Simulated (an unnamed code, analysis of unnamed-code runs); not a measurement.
# The hydrogen interstitial H_i (bond centre, by O) in Na2WO4 (Fd-3m) at charge +1, part 2 of 2

Aim: the structure, spin and electronic states of H_i (bond centre, by O) in Na2WO4 (Fd-3m) with charge +1. The model is a cell of 56 host atoms with 1 H put in.

unnamed code; plane-wave PAW DFT, PBEsol; relaxation and single points of a defect supercell at fixed charge in a uniform background.

So far: The structure; Relaxing the atoms, PBEsol.

## Step 3: Levels and charges at this geometry

Level of this step: plane-wave PAW DFT, PBEsol; single point of a charged defect supercell on the structure relaxed with PBEsol (unnamed code).

This run also reports how far each state near the gap is spread.

qp1.point/input.yaml

```yaml
crystal:
  checkpoint: "../qp1.relax_smeared.run"
  host: checkpoint
total_charge: 1
basis:
  ecutwfc: 420
  xc_grid: 2
hamiltonian:
  xc: pbesol
kpoints:
  mp_grid: { grid: [1, 1, 1] }
scf:
  occupations: { method: fermi_dirac, width: 0.01 }
  max_iter: 100
output:
  forces: true
  eigenvalues: true
  charged_corrections:
    epsilon: 2.87
    static_epsilon: 6.09
    defect_position: [0.442943, 0.442943, 0.442943]
  eigenstates: { localisation: true }
  populations: true
  band_densities: [{ bands: [v1, v1] }, { bands: [c1, c1] }]
  write_density: true
  write_potential: true
  volumetric_format: npy
checkpoint:
  read: "../qp1.relax_smeared.run"
  write: "../qp1.point.run"
  compress: false
  write_wavefunctions: false
  write_every: 100000
```

Run with:

```sh
> dft run input.yaml --threads 4 --pin off --max-ram 7536MiB --backend cpu --events-out ev --progress --plain --runs-dir out
```

Numbers of over 12 decimals in the logs are rounded to 6 here.

The log of the run:

```text
[...]
crystal.checkpoint: the structure is that of <dir>, a `relax` run, at its step 17: its result, under pbesol at a charge of 1 e; 57 atoms read, 0 with a starting moment; crystal.structure_sha256 for this input is
[...]
Crystal: 57 atoms, lattice volume = 755.835 Å³
Basis set: ecut = 420 eV, 14771 PW (Γ), exchange–correlation on 128×128×128 points (8 copies of the dense FFT grid, shifted against one another)
Bands: 281, of which v1, the nominal top of the filled ones, is band 224 counted from 1 (223 counted from 0)
Symmetry: 1 space group operations
[...]
k-points: 1
[...]
SCF iter   1: F=—  HF=-123675.304495 eV  |F-HF|=—  |Δ(HF+E_count)|=         —  Δρ=4.12e-6  dr2=6.35e-8  ethr=4.48e-11  ⟨swp⟩=3.0  Hψ=442  notcnv=0
[...]
SCF iter   2: F=-123675.304495 eV  HF=-123675.304495 eV  |F-HF|=2.53e-8  |Δ(HF+E_count)|=   6.00e-8  Δρ=2.18e-6  dr2=2.10e-8  ethr=1.42e-11  ⟨swp⟩=8.0  Hψ=1482  notcnv=0
SCF 1 converged in 2 iterations: F = -123675.304495 eV  dr2 = 2.10e-8
[...]
SCF converged after 2 iterations
Free energy (F): -123675.304495 eV
[...]
Internal energy: -123675.304495 eV  (E = F + TS)
E sigma→0 (E₀):  -123675.304495 eV
Fermi energy:    6.582015 eV
[...]
--- Forces (eV/Å), atoms counted from 1 ---
  atom   1  Na    -0.00158116    -0.00062776    -0.00056841
  atom   2  Na     0.00041229    -0.00010342    -0.00020282
  [... 2 atoms left out ...]
  atom   5  Na     0.00008802     0.00051780    -0.00062938
  [... 18 atoms left out ...]
  atom  24  W      0.00309794     0.00394365     0.00359883
  [... 6 atoms left out ...]
  atom  31  O      0.00150152    -0.00181498    -0.00509369
  [... 2 atoms left out ...]
  atom  34  O      0.00135211    -0.00170711     0.00031150
  [... 7 atoms left out ...]
  atom  42  O     -0.00208756     0.00189099     0.00163609
  [... 4 atoms left out ...]
  atom  47  O     -0.00034036    -0.00058731    -0.00042498
  [... 4 atoms left out ...]
  atom  52  O     -0.00020929    -0.00107498     0.00151091
  atom  53  O     -0.00762380    -0.00520216     0.00421014
  [... 3 atoms left out ...]
  atom  57  H      0.00912176     0.00328338    -0.00457072
  max |Σ_I F_I| component: 6.26e-5 eV/Å
--- Charged-cell corrections in eV (Makov–Payne, q = +1.000 e, ε = 2.870 of the electrons, 6.090 with the ions) ---
[...]
E_corr1          = +0.781392  (monopole, q²α_M/2εL)
  F Makov-Payne    = n/a  (the rows are of the electrons' constant alone; dft place-levels tells what screens the charge)
[...]
--- Band table (eV) ---
[...]
--- Löwdin populations: 57 sites ---
  site symbol       q [e]
     0     Na      8.2587
     1     Na      8.2618
  [... 2 atoms left out ...]
     4     Na      8.2597
  [... 18 atoms left out ...]
    23      W     12.2283
  [... 6 atoms left out ...]
    30      O      6.7341
  [... 2 atoms left out ...]
    33      O      6.7356
  [... 7 atoms left out ...]
    41      O      6.6545
  [... 4 atoms left out ...]
    46      O      6.6555
  [... 4 atoms left out ...]
    51      O      6.6434
    52      O      6.6927
  [... 3 atoms left out ...]
    56      H      0.6654
  spilling = 0.004532 (of n_electrons = 448.000000)
--- Band densities, each state counted as filled ---
  window                                       electrons  max residual (eV)  cut levels
  bands: [v1, v1]                               2.000000             1.7e-9           0
  bands: [c1, c1]                               2.000000             3.3e-5           0
```

The job ended after 3.3 s (4 threads of Arm Neoverse V2, shared host; peak memory 0.97 GiB; 11 s of CPU time).

States next to the filling edge at the first k-point, on the run's own zero (eigenstates.tsv). The participation number counts the atoms that a state is spread over, of 57; bands count from 0.

```tsv
spin	band	energy (eV)	occupation	participation	largest share on	share
both	218	4.365	2.00	18.9	O33	0.12
both	219	4.381	2.00	20.7	O40	0.10
both	220	4.409	2.00	14.3	O30	0.12
both	221	4.451	2.00	19.4	O36	0.10
both	222	4.456	2.00	16.1	O28	0.11
both	223	4.461	2.00	18.7	O36	0.08
both	224	8.696	0.00	3.8	W24	0.47
both	225	9.044	0.00	3.2	W24	0.52
both	226	9.307	0.00	26.8	W19	0.13
both	227	9.473	0.00	5.7	W19	0.39
both	228	9.532	0.00	4.5	W19	0.44
```

Under PBEsol at the zone centre alone, the highest filled state is spread over 19 of 57 atoms, and the lowest empty one, 4.24 eV above it, is spread over 4 of 57 atoms.

Valence electrons by atom (Löwdin), nearest atoms first, with the excess over far atoms of the same element, which can also hold differences between inequivalent host sites (the log counts sites from 0):

```tsv
atom	distance from the centre (Å)	electrons	excess
O53	0.91	6.693	-0.037
W24	1.02	12.228	-0.030
H57	1.65	0.665	-
O42	2.24	6.655	-0.075
O47	2.32	6.656	-0.074
O52	2.34	6.643	-0.086
O31	3.04	6.734	0.005
Na1	3.07	8.259	-0.003
```

Smooth density of the highest filled band in the ac plane at fractional y = 0.443, through the centre, with atoms of O within 0.45 Å of it.

Values in units of 1e-2 Å⁻³, 13 rows by 16 columns, each cell a mean:
```
0.0 0.0 0.0 0.0 0.0 0.0 0.0 0.0 0.0 0.0 0.0 0.0 0.0 0.1 0.3 0.1
0.0 0.0 0.0 0.0 0.0 0.6 0.9 0.2 0.0 0.0 0.0 0.0 0.1 1.8 4.4 0.7
0.0 0.0 0.0 0.0 0.1 1.0 1.3 0.2 0.0 0.0 0.0 0.0 0.1 0.5 0.9 0.3
0.0 0.0 0.2 0.2 0.0 0.1 0.2 0.0 0.0 0.0 0.0 0.0 0.0 0.0 0.1 0.0
0.0 0.1 1.6 1.1 0.2 0.0 0.0 0.0 0.0 0.0 0.2 0.1 0.0 0.0 0.0 0.0
0.0 0.1 0.7 0.5 0.1 0.0 0.0 0.0 0.0 0.0 0.2 0.1 0.0 0.0 0.0 0.0
0.0 0.0 0.0 0.0 0.0 0.0 0.0 0.0 0.0 0.0 0.0 0.0 0.0 0.0 0.0 0.0
0.0 0.0 0.0 0.0 0.0 0.0 0.0 0.0 0.0 0.0 0.0 0.0 0.0 0.0 0.0 0.0
0.0 0.0 0.0 0.0 0.0 0.0 0.0 0.0 0.0 0.0 0.0 0.0 0.0 0.1 0.2 0.0
0.0 0.0 0.0 0.0 0.0 0.0 0.0 0.0 0.0 0.0 0.0 0.0 0.0 0.0 0.0 0.0
0.0 0.2 0.7 0.2 0.0 0.0 0.0 0.0 0.0 0.0 0.1 0.0 0.0 0.0 0.0 0.0
0.0 1.7 3.5 0.6 0.1 0.0 0.0 0.0 0.0 0.0 0.0 0.0 0.0 0.0 0.0 0.0
0.0 0.3 0.6 0.2 0.0 0.0 0.0 0.0 0.0 0.0 0.0 0.0 0.0 0.0 0.0 0.0
```
Columns run along a (9.1 Å), rows up along c (9.1 Å). Atoms in or near the plane, at fractional coordinates: O at (0.62, 0.62).

Smooth density of the lowest empty band in the ac plane at fractional y = 0.443, through the centre, with atoms of O within 0.45 Å of it.

Values in Å⁻³, 13 rows by 16 columns, each cell a mean:
```
0.00 0.00 0.00 0.00 0.00 0.00 0.00 0.00 0.00 0.00 0.00 0.00 0.00 0.00 0.00 0.00
0.00 0.00 0.00 0.00 0.00 0.00 0.00 0.00 0.00 0.00 0.00 0.00 0.00 0.00 0.00 0.00
0.00 0.00 0.00 0.00 0.00 0.00 0.00 0.00 0.00 0.00 0.00 0.00 0.00 0.00 0.00 0.00
0.00 0.00 0.00 0.00 0.00 0.00 0.00 0.00 0.00 0.00 0.00 0.00 0.00 0.00 0.00 0.00
0.00 0.00 0.00 0.00 0.00 0.01 0.01 0.01 0.02 0.00 0.02 0.01 0.00 0.00 0.00 0.00
0.00 0.00 0.00 0.00 0.01 0.03 0.09 0.06 0.08 0.01 0.01 0.00 0.00 0.00 0.00 0.00
0.00 0.00 0.00 0.00 0.01 0.05 0.21 0.23 0.05 0.02 0.01 0.00 0.00 0.00 0.00 0.00
0.00 0.00 0.00 0.00 0.00 0.01 0.02 0.02 0.12 0.04 0.00 0.00 0.00 0.00 0.00 0.00
0.00 0.00 0.00 0.00 0.00 0.00 0.01 0.00 0.01 0.01 0.00 0.00 0.00 0.00 0.00 0.00
0.00 0.00 0.00 0.00 0.00 0.00 0.00 0.01 0.01 0.00 0.00 0.00 0.00 0.00 0.00 0.00
0.00 0.00 0.00 0.00 0.00 0.00 0.00 0.00 0.00 0.00 0.00 0.00 0.00 0.00 0.00 0.00
0.00 0.00 0.00 0.00 0.00 0.00 0.00 0.00 0.00 0.00 0.00 0.00 0.00 0.00 0.00 0.00
0.00 0.00 0.00 0.00 0.00 0.00 0.00 0.00 0.00 0.00 0.00 0.00 0.00 0.00 0.00 0.00
```
Columns run along a (9.1 Å), rows up along c (9.1 Å). Atoms in or near the plane, at fractional coordinates: O at (0.62, 0.62).

Electrostatic potential energy in the ac plane at fractional y = 0.443, through the centre, with atoms of O within 0.45 Å of it. With pseudopotentials it is smooth inside the atoms' cores, unlike the true potential.

Ten even steps from '_' (-27 eV) to '@' (11 eV), each cell a mean:
```
____==%%@@@@@@@@@@@@@@@@@@@@%%%%%%%%@@@@@@@@%%++..__
::==##%%@@@@@@@@@@@@@@@@@@@@%%**++**%%@@@@%%==::--::
####%%@@@@@@@@@@@@####@@@@@@%%++::++%%@@@@%%::..==##
@@@@@@@@@@@@@@@@%%**##@@@@@@%%**++**%%@@@@@@****%%@@
@@@@@@@@@@@@@@@@@@%%@@@@@@@@@@%%%%%%@@@@@@@@@@@@@@@@
@@@@@@@@@@@@@@@@@@@@@@@@@@@@@@@@@@@@@@@@@@@@@@@@@@@@
@@@@@@@@@@@@@@@@@@@@@@@@@@@@@@@@@@@@@@@@@@@@%%%%%%@@
@@@@@@%%%%@@@@@@@@@@@@@@@@@@@@**++##@@@@@@%%****##%%
@@@@@@**##@@@@@@@@@@@@%%%%##**..__--@@@@@@##==--**%%
@@@@@@%%%%@@@@@@@@@@%%**==--==..__==@@@@@@%%**++##%%
@@@@@@@@@@@@@@@@@@%%##==______--++%%@@@@@@@@%%%%%%@@
@@@@@@@@@@@@@@@@@@%%**::______::##@@@@@@@@@@@@@@@@@@
@@@@%%%%@@@@@@@@@@%%##--______--##@@@@@@@@@@@@@@@@@@
@@%%######%%@@@@@@%%**==--::==**%%@@@@@@@@@@@@@@@@@@
@@%%++==**%%@@@@@@##::..++####%%@@@@@@@@@@@@##%%@@@@
@@%%**++##%%@@@@@@%%--::**%%%%@@@@@@@@@@@@@@%%%%@@@@
@@@@%%%%%%@@@@@@@@@@%%##%%%%%%@@@@@@@@@@@@@@@@@@@@@@
@@@@@@@@@@@@@@@@@@@@@@@@%%%%@@@@@@@@@@@@@@@@@@@@@@@@
@@@@@@@@@@@@@@@@@@@@@@@@@@@@@@@@%%@@@@@@@@@@@@@@@@@@
@@@@##%%@@@@@@@@%%%%%%@@@@@@@@####@@@@@@@@@@@@@@@@@@
%%**----%%@@@@%%**++##%%@@@@@@%%%%@@@@@@@@@@@@@@%%%%
====::--%%@@@@%%++--**%%@@@@@@@@@@@@@@@@@@@@@@%%**==
__..==##@@@@@@%%##**##%%@@@@@@@@@@@@@@@@@@@@%%**::__
____==##@@@@@@@@%%%%%%@@@@@@@@@@@@@@@@@@@@@@%%++____
```
Columns run along a (9.1 Å; values clipped at the 3rd and 97th percentile), rows up along c (9.1 Å). Atoms in or near the plane, at fractional coordinates: O at (0.62, 0.62).

From the caveats of place-levels on the PBEsol run of this state at the zone centre alone, each cut to its opening words:

- charge +1: it parts from the run at its places by a charge that spreads by about 2 Å along one vector (1.6 Å or more is wide), by the spins about the atoms, where the [...]
- charge +1: its only k-point is the zone centre, where a defect's energies can be off by tenths of an eV or more
- charge +1: its alignment with the host at atomic sites is doubtful: the mean over the far sites moves by +0.0840 eV from their farther parts to their nearer, more than [...]
- charge +1: its displacements don't fall off away from the defect: farther atoms stand 0.045 Å off the host's places

## Step 4: Outcome

| Quantity | Value |
| --- | --- |
| charge | +1 |
| total moment | none, the run has no spin polarisation |
| energy gained in the first finished relaxation of this state as set up | 23.05 eV, from the start as set up |
| largest displacement from the places given at the start | 1.65 Å |
| neighbours of H57 | O 1.06, O 1.51, Na 2.17, W 2.37, W 2.56, O 2.69 Å |
| highest filled state at the first k-point | spread over 19 of 57 atoms |
| lowest empty state at the first k-point | 4.24 eV above it, spread over 4 of 57 atoms |

**Reading.** At charge +1 the cell relaxes by 23.05 eV from its start (a figure that depends in part on that start) in its first finished relaxation; after the last one (PBEsol) atoms stand up to 1.65 Å from the places given at the start; at the first k-point the highest filled state is spread over 19 of 57 atoms and the lowest empty one lies 4.24 eV above it. place-levels (PBEsol) holds charge +1 at 0 μB, and puts (+1/0) at 3.73 eV above the valence top, with a gap of 4.98 eV. The energy fell by 23.051 eV from the randomly displaced start; against the sites as typed, H57 ends farthest off, by 1.65 Å, once the mean shift is taken out. H57 ends 1.65 Å from where it was put, so the defect's name tells the start alone. Against a neutral run at the same places, place-levels reads the difference in charge as wide (1.95 Å where it is widest against the cell, wide from 1.58 Å); the carrier so read can be that of either run. Limits: sampling at the zone centre alone can move energies of charged and open-shell states by tenths of an eV or more in cells of this size; PBEsol makes the gap too small and tends to spread out bound carriers; spin–orbit coupling, which can matter with heavy atoms, is left out.

[Logs are printed without paths, hosts, clocks, repeated set-up lines and the standing remarks that a program may print on its own settings, such as how far it seeks lower states.]

[Hosts, paths, dates, database ids (printed as entryN), source tags and the programs' standing remarks are cut or masked in the printed files.]

[A defect's name tells the site on which it was built; relaxed atoms can leave that site.]

[For some hosts the program warned that the k-mesh of the response run may be too coarse for force constants and the static dielectric constant; such warnings are not shown here.]
